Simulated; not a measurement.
## Charge state 0 of Li_La in LiLaO2 (P2_1/c)

How does the lattice of LiLaO2 (P2_1/c) respond to Li_La at charge 0, and which states lie at the filling edge? The model is a cell of 64 host atoms with 1 La taken out and 1 Li put in.

Calculated with an electronic-structure code; plane-wave PAW DFT, PBEsol; relaxation and single points of a defect supercell.

### 1. The starting structure

The cell holds 64 atoms: 17 Li, 15 La and 32 O. Cell: a = 10.981 Å, b = 9.563 Å, c = 10.981 Å, α = 111.2°, β = 111.8°, γ = 111.1°. It derives from LiLaO2 (space group P2_1/c). Nearest the centre at fractional (0.313, 0.498, 0.614): Li17 at 0.00 Å, O61 at 2.41 Å, O49 at 2.45 Å, O46 at 2.46 Å, O34 at 2.48 Å, O57 at 2.50 Å, O40 at 2.53 Å, O41 at 2.54 Å.

Known beforehand: the electronic dielectric constant, (4.50, 4.58, 4.51), and the static one, principal values (19.87, 20.07, 24.42), from a response run on this crystal (DFPT, PBEsol) at that run's own cell.

The cell's shortest repeat is 9.6 Å.

Spin is on, and the cell's moment is fixed at 2 μB.

### 2. Relaxing the atoms, PBEsol

Each atom starts 0.05 Å or so off its site in a random direction. Forces are taken at one point at (¼, ¼, ¼). The moment is locked at 2 μB to get this spin state; other moments, where tried, are runs of their own.

Contents of q0_M2.relax/input.yaml:

```yaml
crystal:
  lattice:
    - [-7.10172383, 6.15869257, 5.67639954]
    - [4.55785073, -6.15869257, 5.72242795]
    - [7.10172383, 6.15869257, -5.67639954]
  atoms:
    - { symbol: Li, position: [0.33570452, 0.3238903, 0.34722589] }
    - { symbol: Li, position: [0.33570452, 0.8238903, 0.84722589] }
    - { symbol: Li, position: [0.83570452, 0.3238903, 0.84722589] }
    - { symbol: Li, position: [0.83570452, 0.8238903, 0.34722589] }
    - { symbol: Li, position: [0.02333559, 0.4261097, 0.26181421] }
    - { symbol: Li, position: [0.02333559, 0.9261097, 0.76181421] }
    - { symbol: Li, position: [0.52333559, 0.4261097, 0.76181421] }
    - { symbol: Li, position: [0.52333559, 0.9261097, 0.26181421] }
    - { symbol: Li, position: [0.16429548, 0.1761097, 0.65277411] }
    - { symbol: Li, position: [0.16429548, 0.6761097, 0.15277411] }
    - { symbol: Li, position: [0.66429548, 0.1761097, 0.15277411] }
    - { symbol: Li, position: [0.66429548, 0.6761097, 0.65277411] }
    - { symbol: Li, position: [0.47666441, 0.0738903, 0.73818579] }
    - { symbol: Li, position: [0.47666441, 0.5738903, 0.23818579] }
    - { symbol: Li, position: [0.97666441, 0.0738903, 0.23818579] }
    - { symbol: Li, position: [0.97666441, 0.5738903, 0.73818579] }
    - { symbol: Li, position: [0.31346854, 0.49787746, 0.61403179] }
    - { symbol: La, position: [0.31346854, 0.99787746, 0.11403179] }
    - { symbol: La, position: [0.81346854, 0.49787746, 0.11403179] }
    - { symbol: La, position: [0.81346854, 0.99787746, 0.61403179] }
    - { symbol: La, position: [0.11615433, 0.25212254, 0.06559107] }
    - { symbol: La, position: [0.11615433, 0.75212254, 0.56559107] }
    - { symbol: La, position: [0.61615433, 0.25212254, 0.56559107] }
    - { symbol: La, position: [0.61615433, 0.75212254, 0.06559107] }
    - { symbol: La, position: [0.18653146, 0.00212254, 0.38596821] }
    - { symbol: La, position: [0.18653146, 0.50212254, 0.88596821] }
    - { symbol: La, position: [0.68653146, 0.00212254, 0.88596821] }
    - { symbol: La, position: [0.68653146, 0.50212254, 0.38596821] }
    - { symbol: La, position: [0.38384567, 0.24787746, 0.93440893] }
    - { symbol: La, position: [0.38384567, 0.74787746, 0.43440893] }
    - { symbol: La, position: [0.88384567, 0.24787746, 0.43440893] }
    - { symbol: La, position: [0.88384567, 0.74787746, 0.93440893] }
    - { symbol: O, position: [0.12729314, 0.05250471, 0.16469353] }
    - { symbol: O, position: [0.12729314, 0.55250471, 0.66469353] }
    - { symbol: O, position: [0.62729314, 0.05250471, 0.66469353] }
    - { symbol: O, position: [0.62729314, 0.55250471, 0.16469353] }
    - { symbol: O, position: [0.11218881, 0.19749529, 0.82478842] }
    - { symbol: O, position: [0.11218881, 0.69749529, 0.32478842] }
    - { symbol: O, position: [0.61218881, 0.19749529, 0.32478842] }
    - { symbol: O, position: [0.61218881, 0.69749529, 0.82478842] }
    - { symbol: O, position: [0.37270686, 0.44749529, 0.83530647] }
    - { symbol: O, position: [0.37270686, 0.94749529, 0.33530647] }
    - { symbol: O, position: [0.87270686, 0.44749529, 0.33530647] }
    - { symbol: O, position: [0.87270686, 0.94749529, 0.83530647] }
    - { symbol: O, position: [0.38781119, 0.30250471, 0.17521158] }
    - { symbol: O, position: [0.38781119, 0.80250471, 0.67521158] }
    - { symbol: O, position: [0.88781119, 0.30250471, 0.67521158] }
    - { symbol: O, position: [0.88781119, 0.80250471, 0.17521158] }
    - { symbol: O, position: [0.08328271, 0.18499896, 0.47130777] }
    - { symbol: O, position: [0.08328271, 0.68499896, 0.97130777] }
    - { symbol: O, position: [0.58328271, 0.18499896, 0.97130777] }
    - { symbol: O, position: [0.58328271, 0.68499896, 0.47130777] }
    - { symbol: O, position: [0.28630881, 0.06500104, 0.64828375] }
    - { symbol: O, position: [0.28630881, 0.56500104, 0.14828375] }
    - { symbol: O, position: [0.78630881, 0.06500104, 0.14828375] }
    - { symbol: O, position: [0.78630881, 0.56500104, 0.64828375] }
    - { symbol: O, position: [0.41671729, 0.31500104, 0.52869223] }
    - { symbol: O, position: [0.41671729, 0.81500104, 0.02869223] }
    - { symbol: O, position: [0.91671729, 0.31500104, 0.02869223] }
    - { symbol: O, position: [0.91671729, 0.81500104, 0.52869223] }
    - { symbol: O, position: [0.21369119, 0.43499896, 0.35171625] }
    - { symbol: O, position: [0.21369119, 0.93499896, 0.85171625] }
    - { symbol: O, position: [0.71369119, 0.43499896, 0.85171625] }
    - { symbol: O, position: [0.71369119, 0.93499896, 0.35171625] }
  host:
    repeats: [1, 1, 1]
    atoms:
      - { symbol: Li, position: [0.33570452, 0.3238903, 0.34722589] }
      - { symbol: Li, position: [0.33570452, 0.8238903, 0.84722589] }
      # ... 62 more atoms of the perfect host
basis:
  ecutwfc: 420
  xc_grid: 2
hamiltonian:
  xc: pbesol
kpoints:
  mp_grid: { grid: [1, 1, 1], shift: [0.25, 0.25, 0.25] }
magnetization:
  spin_polarized: true
  initial_magnetization: 2
  spin_locking: { lock_magnetization: hard }
scf:
  occupations: { method: fixed }
  max_iter: 100
output:
  forces: true
  charged_corrections:
    epsilon: [4.5, 4.58, 4.51]
    static_epsilon: [[20.94, 0.0, 1.74], [0.0, 19.87, 0.0], [1.74, 0.0, 23.55]]
    defect_position: [0.313469, 0.497877, 0.614032]
relax:
  f_tol: 0.02
  max_steps: 80
  random_displacement: { amplitude: 0.05, seed: 2458 }
checkpoint:
  write: "../q0_M2.relax.run"
  compress: false
  write_wavefunctions: true
  write_every: 100000
```

Started as:

```console
$ dft run input.yaml --threads 4 --pin off --max-ram 7536MiB --backend cpu --events-out ev --progress --plain --runs-dir out
```

Numbers of over 12 decimals in the logs are rounded to 6 here.

What it wrote:

```text
[... repeated set-up lines and file paths are left out, and long positions are rounded to six places ...]
Engine: dft, aarch64-unknown-linux-gnu
Pseudopotentials: kind: paw
Pseudopotential: Li, paw, valence charge 3, recommended cutoff 420 eV (normal), Li.paw
Pseudopotential: La, paw, valence charge 11, recommended cutoff 420 eV (normal), La.paw
Pseudopotential: O, paw, valence charge 6, recommended cutoff 420 eV (normal), O.paw
Functional definition: PBEsol
  exchange = pbesol_x
  correlation = pbesol_c
Crystal: 64 atoms, lattice volume = 819.245 Å³
Basis set: ecut = 420 eV, 16015 PW (Γ), exchange–correlation on 150×128×150 points (8 copies of the dense FFT grid, shifted against one another)
Bands: 269, of which v1, the nominal top of the filled ones, is band 204 counted from 1 (203 counted from 0)
Symmetry: 1 space group operations
k-points: 1
Non-local potential: Li, projectors of the file, l = 0: 3, l = 1: 2, l = 2: 1
Non-local potential: La, projectors of the file, l = 0: 3, l = 1: 2, l = 2: 2, l = 3: 3
Non-local potential: O, projectors of the file, l = 0: 2, l = 1: 2, l = 2: 1
PAW form: soft (Blöchl's): semilocal exchange-correlation on the pseudo side does not see the compensation charge
PAW frozen core: La, regenerated for the run's functional, and the local potential with it (the file was generated under x = pbe(κ = 0.804, μ = 0.219515), c = pbe(β = 0.066725))
PAW frozen core: O, regenerated for the run's functional, and the local potential with it (the file was generated under x = pbe(κ = 0.804, μ = 0.219515), c = pbe(β = 0.066725))
PAW one-centre angular grid: Li, 110 points (default); XC on 64 Gauss nodes
PAW one-centre angular grid: La, 590 points (default); XC on 64 Gauss nodes
PAW one-centre angular grid: O, 110 points (default); XC on 64 Gauss nodes
Initial density: superposition of atomic densities (chi_scale 0.1, normalization cell, long waves kept (reshape's long-wave potential 0.23 eV rms))
Starting moments: Σ|m| = 2 μB on 64 of 64 sites
Initial wavefunctions: pseudopotential atomic-orbital guess
Functional: x = pbesol(κ = 0.804, μ = 0.123457), c = pbesol(β = 0.046)
SCF iter   1: F=—  HF=-113918.858179 eV  |F-HF|=—  |Δ(HF+E_count)|=         —  Δρ=4.26e-2 (↑3.40e-2 ↓4.26e-2)  dr2=5.97e1  dr2_m=6.94e-1  M=2.000 μB ∫|m|=2.066 μB  β_m=0.30  ethr=3.10e-3  ⟨swp⟩=4.0  Hψ=1798  notcnv=0  defer=96
preconditioner: auto → Resta (q_TF=auto, 2.429 Å⁻¹)  ε∞=6.0  [insulator: Δε(μ)=0.252 eV  Ē_g=10.733 eV  n_scr=194 (ndim 8)  ℏωp=24.1 eV  f_vac=0.000  ε∞_Penn≈6.0]
spin=Collinear: Resta preconditioning applied to the charge; magnetization (m = ρ↑ − ρ↓) channel mixes plain (no charge-response kernel on spin).
SCF iter   2: F=—  HF=-113910.855661 eV  |F-HF|=—  |Δ(HF+E_count)|=    8.00e0  Δρ=2.47e-2 (↑1.51e-2 ↓2.47e-2)  dr2=1.68e1  dr2_m=7.01e-1  M=2.000 μB ∫|m|=2.093 μB  β_m=0.35  ethr=3.10e-3  ⟨swp⟩=4.0  Hψ=889  notcnv=0  defer=120
SCF iter   3: F=—  HF=-113910.547751 eV  |F-HF|=—  |Δ(HF+E_count)|=   3.08e-1  Δρ=2.17e-2 (↑1.20e-2 ↓2.17e-2)  dr2=1.14e1  dr2_m=5.21e-1  M=2.000 μB ∫|m|=2.159 μB  β_m=0.37  ethr=3.10e-3  ⟨swp⟩=2.5  Hψ=723  notcnv=0  defer=124
SCF iter   4: F=—  HF=-113909.427083 eV  |F-HF|=—  |Δ(HF+E_count)|=    1.12e0  Δρ=1.08e-2 (↑7.30e-3 ↓1.08e-2)  dr2=3.52e0  dr2_m=1.30e-1  M=2.000 μB ∫|m|=2.140 μB  β_m=0.50  ethr=2.79e-3  ⟨swp⟩=2.5  Hψ=483  notcnv=0  defer=125
SCF iter   5: F=—  HF=-113909.681071 eV  |F-HF|=—  |Δ(HF+E_count)|=   2.54e-1  Δρ=2.02e-2 (↑6.09e-3 ↓2.02e-2)  dr2=7.29e0  dr2_m=4.93e-1  M=2.000 μB ∫|m|=2.256 μB  β_m=0.40  ethr=8.62e-4  ⟨swp⟩=3.5  Hψ=1009  notcnv=0  defer=122
SCF iter   6: F=—  HF=-113909.148119 eV  |F-HF|=—  |Δ(HF+E_count)|=   5.33e-1  Δρ=5.99e-3 (↑2.39e-3 ↓5.99e-3)  dr2=5.55e-1  dr2_m=5.34e-2  M=2.000 μB ∫|m|=2.219 μB  β_m=0.57  ethr=8.62e-4  ⟨swp⟩=3.0  Hψ=563  notcnv=0  defer=125
SCF iter   7: F=—  HF=-113909.154644 eV  |F-HF|=—  |Δ(HF+E_count)|=   6.52e-3  Δρ=5.41e-3 (↑1.73e-3 ↓5.41e-3)  dr2=4.36e-1  dr2_m=4.11e-2  M=2.000 μB ∫|m|=2.232 μB  β_m=0.53  ethr=1.36e-4  ⟨swp⟩=3.0  Hψ=782  notcnv=0  defer=126
SCF iter   8: F=—  HF=-113909.205760 eV  |F-HF|=—  |Δ(HF+E_count)|=   5.11e-2  Δρ=1.18e-2 (↑1.08e-3 ↓1.18e-2)  dr2=1.86e0  dr2_m=2.41e-1  M=2.000 μB ∫|m|=2.283 μB  β_m=0.37  ethr=1.07e-4  ⟨swp⟩=3.0  Hψ=498  notcnv=0  defer=126  recentre
SCF iter   9: F=—  HF=-113909.152393 eV  |F-HF|=—  |Δ(HF+E_count)|=   5.34e-2  Δρ=3.75e-3 (↑8.36e-4 ↓3.75e-3)  dr2=1.97e-1  dr2_m=2.26e-2  M=2.000 μB ∫|m|=2.232 μB  β_m=0.35  ethr=1.07e-4  ⟨swp⟩=2.0  Hψ=463  notcnv=0  defer=126
SCF iter  10: F=—  HF=-113909.153306 eV  |F-HF|=—  |Δ(HF+E_count)|=   9.13e-4  Δρ=2.69e-3 (↑4.77e-4 ↓2.69e-3)  dr2=1.00e-1  dr2_m=1.21e-2  M=2.000 μB ∫|m|=2.234 μB  β_m=0.34  ethr=4.84e-5  ⟨swp⟩=2.0  Hψ=424  notcnv=0  defer=126
SCF iter  11: F=—  HF=-113909.152692 eV  |F-HF|=—  |Δ(HF+E_count)|=   6.14e-4  Δρ=1.94e-3 (↑2.52e-4 ↓1.94e-3)  dr2=4.38e-2  dr2_m=7.00e-3  M=2.000 μB ∫|m|=2.235 μB  β_m=0.35  ethr=2.46e-5  ⟨swp⟩=2.0  Hψ=427  notcnv=0  defer=126
SCF iter  12: F=—  HF=-113909.151805 eV  |F-HF|=—  |Δ(HF+E_count)|=   8.87e-4  Δρ=1.30e-3 (↑2.25e-4 ↓1.30e-3)  dr2=1.94e-2  dr2_m=3.23e-3  M=2.000 μB ∫|m|=2.234 μB  β_m=0.38  ethr=1.07e-5  ⟨swp⟩=2.0  Hψ=423  notcnv=0  defer=126
SCF iter  13: F=—  HF=-113909.152060 eV  |F-HF|=—  |Δ(HF+E_count)|=   2.54e-4  Δρ=1.46e-3 (↑1.72e-4 ↓1.46e-3)  dr2=2.31e-2  dr2_m=3.94e-3  M=2.000 μB ∫|m|=2.235 μB  β_m=0.33  ethr=4.75e-6  ⟨swp⟩=2.0  Hψ=429  notcnv=0  defer=126
SCF iter  14: F=—  HF=-113909.152237 eV  |F-HF|=—  |Δ(HF+E_count)|=   1.77e-4  Δρ=7.51e-4 (↑1.83e-4 ↓7.51e-4)  dr2=7.91e-3  dr2_m=8.61e-4  M=2.000 μB ∫|m|=2.234 μB  β_m=0.33  ethr=4.75e-6  ⟨swp⟩=2.0  Hψ=453  notcnv=0  defer=126
SCF iter  15: F=—  HF=-113909.151985 eV  |F-HF|=—  |Δ(HF+E_count)|=   2.52e-4  Δρ=3.73e-4 (↑9.81e-5 ↓3.73e-4)  dr2=1.83e-3  dr2_m=2.26e-4  M=2.000 μB ∫|m|=2.234 μB  β_m=0.30  ethr=1.94e-6  ⟨swp⟩=2.0  Hψ=542  notcnv=0  defer=125
SCF iter  16: F=—  HF=-113909.151929 eV  |F-HF|=—  |Δ(HF+E_count)|=   5.52e-5  Δρ=4.16e-4 (↑4.97e-5 ↓4.16e-4)  dr2=2.17e-3  dr2_m=3.14e-4  M=2.000 μB ∫|m|=2.233 μB  β_m=0.30  ethr=4.49e-7  ⟨swp⟩=2.0  Hψ=594  notcnv=0  defer=125
SCF iter  17: F=—  HF=-113909.151914 eV  |F-HF|=—  |Δ(HF+E_count)|=   1.54e-5  Δρ=2.13e-4 (↑3.75e-5 ↓2.13e-4)  dr2=5.04e-4  dr2_m=9.02e-5  M=2.000 μB ∫|m|=2.233 μB  β_m=0.26  ethr=4.49e-7  ⟨swp⟩=1.0  Hψ=420  notcnv=0  defer=125
SCF iter  18: F=—  HF=-113909.151913 eV  |F-HF|=—  |Δ(HF+E_count)|=   7.05e-7  Δρ=7.50e-5 (↑2.61e-5 ↓7.50e-5)  dr2=6.10e-5  dr2_m=1.17e-5  M=2.000 μB ∫|m|=2.233 μB  β_m=0.35  ethr=1.24e-7  ⟨swp⟩=1.0  Hψ=420  notcnv=0  defer=125
[...]
relax step   8: F+E_penalty+E_count = -113910.77434037 eV  Δ(F+E_penalty+E_count) = -4.280e-3 eV  max|allowed force component| = 4.330e-2 eV/Å  Δτ_max = 0.0312 Å  (10 SCF iters, dr2 threshold 4.39e-7 eV, accepted)
relax step   9: F+E_penalty+E_count = -113910.77993934 eV  Δ(F+E_penalty+E_count) = -5.599e-3 eV  max|allowed force component| = 5.516e-2 eV/Å  Δτ_max = 0.1918 Å  (15 SCF iters, accepted)
relax step  10: F+E_penalty+E_count = -113910.78496128 eV  Δ(F+E_penalty+E_count) = -5.022e-3 eV  max|allowed force component| = 2.189e-2 eV/Å  Δτ_max = 0.0461 Å  (10 SCF iters, dr2 threshold 1.42e-6 eV, accepted)
SCF iter   1: F=—  HF=-113910.785481 eV  |F-HF|=—  |Δ(HF+E_count)|=         —  Δρ=3.16e-4 (↑1.46e-4 ↓3.16e-4)  dr2=1.78e-3  dr2_m=1.24e-4  M=2.000 μB ∫|m|=2.252 μB  β_m=0.30  ethr=5.88e-6  ⟨swp⟩=4.5  Hψ=865  notcnv=0  defer=126
SCF iter   2: F=—  HF=-113910.785361 eV  |F-HF|=—  |Δ(HF+E_count)|=   1.20e-4  Δρ=1.74e-4 (↑1.15e-4 ↓1.74e-4)  dr2=6.76e-4  dr2_m=2.05e-5  M=2.000 μB ∫|m|=2.252 μB  β_m=0.32  ethr=4.37e-7  ⟨swp⟩=2.0  Hψ=608  notcnv=0  defer=122
SCF iter   3: F=—  HF=-113910.785320 eV  |F-HF|=—  |Δ(HF+E_count)|=   4.06e-5  Δρ=1.51e-4 (↑7.66e-5 ↓1.51e-4)  dr2=4.25e-4  dr2_m=2.98e-5  M=2.000 μB ∫|m|=2.252 μB  β_m=0.36  ethr=1.66e-7  ⟨swp⟩=2.0  Hψ=479  notcnv=0  defer=114
SCF iter   4: F=—  HF=-113910.785275 eV  |F-HF|=—  |Δ(HF+E_count)|=   4.46e-5  Δρ=4.11e-5 (↑2.79e-5 ↓4.11e-5)  dr2=4.61e-5  dr2_m=1.39e-6  M=2.000 μB ∫|m|=2.252 μB  β_m=0.37  ethr=1.04e-7  ⟨swp⟩=2.0  Hψ=659  notcnv=0  defer=114
SCF iter   5: F=—  HF=-113910.785321 eV  |F-HF|=—  |Δ(HF+E_count)|=   4.55e-5  Δρ=1.78e-5 (↑1.33e-5 ↓1.78e-5)  dr2=6.72e-6  dr2_m=3.57e-7  M=2.000 μB ∫|m|=2.252 μB  β_m=0.53  ethr=1.13e-8  ⟨swp⟩=2.0  Hψ=804  notcnv=0  defer=114
SCF iter   6: F=—  HF=-113910.785321 eV  |F-HF|=—  |Δ(HF+E_count)|=   2.71e-7  Δρ=1.70e-5 (↑7.80e-6 ↓1.70e-5)  dr2=4.96e-6  dr2_m=3.12e-7  M=2.000 μB ∫|m|=2.252 μB  β_m=0.49  ethr=1.65e-9  ⟨swp⟩=2.0  Hψ=804  notcnv=0  defer=114
SCF iter   7: F=—  HF=-113910.785321 eV  |F-HF|=—  |Δ(HF+E_count)|=   1.56e-7  Δρ=5.54e-6 (↑3.17e-6 ↓5.54e-6)  dr2=5.59e-7  dr2_m=3.14e-8  M=2.000 μB ∫|m|=2.252 μB  β_m=0.49  ethr=1.21e-9  ⟨swp⟩=2.0  Hψ=597  notcnv=0  defer=114
SCF iter   8: F=—  HF=-113910.785321 eV  |F-HF|=—  |Δ(HF+E_count)|=   4.91e-8  Δρ=3.39e-6 (↑1.77e-6 ↓3.39e-6)  dr2=1.80e-7  dr2_m=1.47e-8  M=2.000 μB ∫|m|=2.252 μB  β_m=0.55  ethr=1.37e-10  ⟨swp⟩=2.0  Hψ=607  notcnv=0  defer=114
iter 9 did not close the SCF: its close was put off for a magnetic moment that had not settled (scf_convergence_deferred on its scf_iter line)
SCF iter   9: F=-113910.785321 eV  HF=-113910.785321 eV  |F-HF|=4.01e-8  |Δ(HF+E_count)|=   4.68e-8  Δρ=1.82e-6 (↑1.17e-6 ↓1.82e-6)  dr2=6.70e-8  dr2_m=2.14e-9  M=2.000 μB ∫|m|=2.252 μB  β_m=0.47  ethr=2.45e-11  ⟨swp⟩=3.0  Hψ=1331  notcnv=0
iter 10 did not close the SCF: its close was put off for a magnetic moment that had not settled (scf_convergence_deferred on its scf_iter line)
SCF iter  10: F=-113910.785321 eV  HF=-113910.785321 eV  |F-HF|=1.50e-9  |Δ(HF+E_count)|=  8.44e-10  Δρ=8.11e-7 (↑5.55e-7 ↓8.11e-7)  dr2=1.38e-8  dr2_m=6.41e-10  M=2.000 μB ∫|m|=2.252 μB  β_m=0.45  ethr=1.64e-11  ⟨swp⟩=1.0  Hψ=1160  notcnv=0
SCF iter  11: F=-113910.785321 eV  HF=-113910.785321 eV  |F-HF|=5.97e-10  |Δ(HF+E_count)|=   3.97e-9  Δρ=2.43e-7 (↑2.10e-7 ↓2.43e-7)  dr2=1.61e-9  dr2_m=4.63e-11  M=2.000 μB ∫|m|=2.252 μB  ethr=3.38e-12  ⟨swp⟩=1.0  Hψ=1255  notcnv=0
SCF 11 converged in 11 iterations: F = -113910.785321 eV  dr2 = 1.61e-9
relax step  11: F+E_penalty+E_count = -113910.78532108 eV  Δ(F+E_penalty+E_count) = -3.598e-4 eV  max|allowed force component| = 8.297e-3 eV/Å  Δτ_max = 0.0133 Å  (11 SCF iters, accepted)
NSCF: frozen V_eff on 1 k-points
the band table was solved once a step of the walk had ended and its energy, with any forces and stress, was formed, with the checks that follow a solve (2738 applications of the Hamiltonian). They found nothing against the state; [...]
SCF converged after 11 iterations
Stability checked in part: among states of this total moment the steps that led to this state did not find it unstable. No probe was made; neither looks for a lower state of another moment (fixed_total_moment; see scf.lower_state_search)
Magnetization: 2.0000 μB (205.0000 up, 203.0000 down)
Absolute magnetization: 2.2551 μB (∫|ρ↑−ρ↓|, with the PAW one-centre terms)
Spin contamination: 0.0028 ħ² per cell (⟨S²⟩ above its minimum at these occupations)
Per-site moments (μB) at R_I (Å): [(-0.000208986, 0.765825), (-0.000408328, 0.796276), (-0.000387882, 0.784819), [... 61 left out ...]
Free energy (F): -113910.785321 eV
Harris-Foulkes:  -113910.785321 eV  (|F-HF|=5.97e-10)
Internal energy: -113910.785321 eV  (E = F + TS)
E sigma→0 (E₀):  -113910.785321 eV
Fermi energy:    7.962606 (↑ 7.928351, ↓ 7.962606) eV
--- Per-component energies (eV) ---
  E_band       = -1498.919820
  E_kinetic    = 8887.941618
  E_local      = -16530.434275  (includes V_loc(G=0)·N_el)
  E_nonlocal   = 2454.757828
  E_hartree    = 5748.576443
  E_xc         = -4625.856800
  E_vxc        = -5485.506241  (∫ρ·V_xc dr)
  E_paw        = -85144.082178  (= ΣΔE_a)
  E_vpaw       = -2322.909043  (= ΣTr[D̂ρ^β])
  E_aug_tail   = 0.077308  (compensation charges beyond the density's cutoff)
  E_ewald      = -24705.437121
  E_core_change = 3.671855  (= ΣΔE_core)
  E_smearing   = -0.000000  (= −TS)
  E_closure    = 0.000000  (closes the sum)
  Σ components = -113910.785321   (vs F -113910.785321, Δ=0.00e0)
--- Forces (eV/Å), atoms counted from 1 ---
  atom   1  Li    -0.00640448    -0.00284154    -0.00310321
  atom   2  Li     0.00026324     0.00021177     0.00121732
  [... 4 atoms left out ...]
  atom   7  Li     0.00089519     0.00041137    -0.00084908
  [... 9 atoms left out ...]
  atom  17  Li     0.00131333     0.00106058    -0.00214243
  [... 16 atoms left out ...]
  atom  34  O     -0.00167630    -0.00370023     0.00121622
  [... 5 atoms left out ...]
  atom  40  O     -0.00002204    -0.00042410    -0.00093053
  atom  41  O      0.00115635     0.00436735     0.00094025
  [... 4 atoms left out ...]
  atom  46  O     -0.00135885    -0.00442676    -0.00350622
  [... 2 atoms left out ...]
  atom  49  O     -0.00519741     0.00147317     0.00057275
  [... 7 atoms left out ...]
  atom  57  O      0.00347675    -0.00712810    -0.00227905
  [... 3 atoms left out ...]
  atom  61  O      0.00347128     0.00360693     0.00286220
  [... 3 atoms left out ...]
  max |Σ_I F_I| component: 4.26e-6 eV/Å
--- Band table (eV) ---
  k-point 0 ↑: bands = ["-34.6362", "-34.5432", "-34.5407", "-34.5324", [... 261 left out ...] "13.5283", "13.5380", "13.5503", "13.5604"]
  k-point 0 ↓: bands = ["-34.6370", "-34.5444", "-34.5419", "-34.5337", [... 261 left out ...] "13.5314", "13.5409", "13.5533", "13.5638"]
--- Relaxed structure (11 steps of the walk, 11 accepted, 0 SCFs on fresh bases) ---
  F+E_penalty+E_count = -113910.78532108 eV   max|allowed force component| = 8.297e-3 eV/Å
  atoms:
    - { symbol: Li, position: [0.335277, 0.328300, 0.346348] }
    - { symbol: Li, position: [0.335227, 0.801783, 0.834560] }
    [... 4 atoms left out ...]
    - { symbol: Li, position: [0.505166, 0.442567, 0.752610] }
    [... 9 atoms left out ...]
    - { symbol: Li, position: [0.257376, 0.406168, 0.525705] }
    [... 16 atoms left out ...]
    - { symbol: O, position: [0.112239, 0.562594, 0.670860] }
    [... 5 atoms left out ...]
    - { symbol: O, position: [0.632599, 0.711512, 0.842203] }
    - { symbol: O, position: [0.382456, 0.450957, 0.853180] }
    [... 4 atoms left out ...]
    - { symbol: O, position: [0.389713, 0.822647, 0.682531] }
    [... 2 atoms left out ...]
    - { symbol: O, position: [0.084175, 0.184009, 0.467970] }
    [... 7 atoms left out ...]
    - { symbol: O, position: [0.423416, 0.329338, 0.527563] }
    [... 3 atoms left out ...]
    - { symbol: O, position: [0.205471, 0.428040, 0.345297] }
    [... 3 atoms left out ...]
```

The job ended after 4.7 min (4 threads of Arm Neoverse V2, shared host; peak memory 2.6 GiB; 18 min of CPU time).

(Continued in part 2 of 3.)

[Logs are printed without paths, hosts, clocks, repeated set-up lines and the standing remarks that a program may print on its own settings, such as how far it seeks lower states.]

[Hosts, paths, dates, database ids (printed as entryN), source tags and the programs' standing remarks are cut or masked in the printed files.]

[A defect's name tells the site on which it was built; relaxed atoms can leave that site.]

[For some hosts the program warned that the k-mesh of the response run may be too coarse for force constants and the static dielectric constant; such warnings are not shown here.]
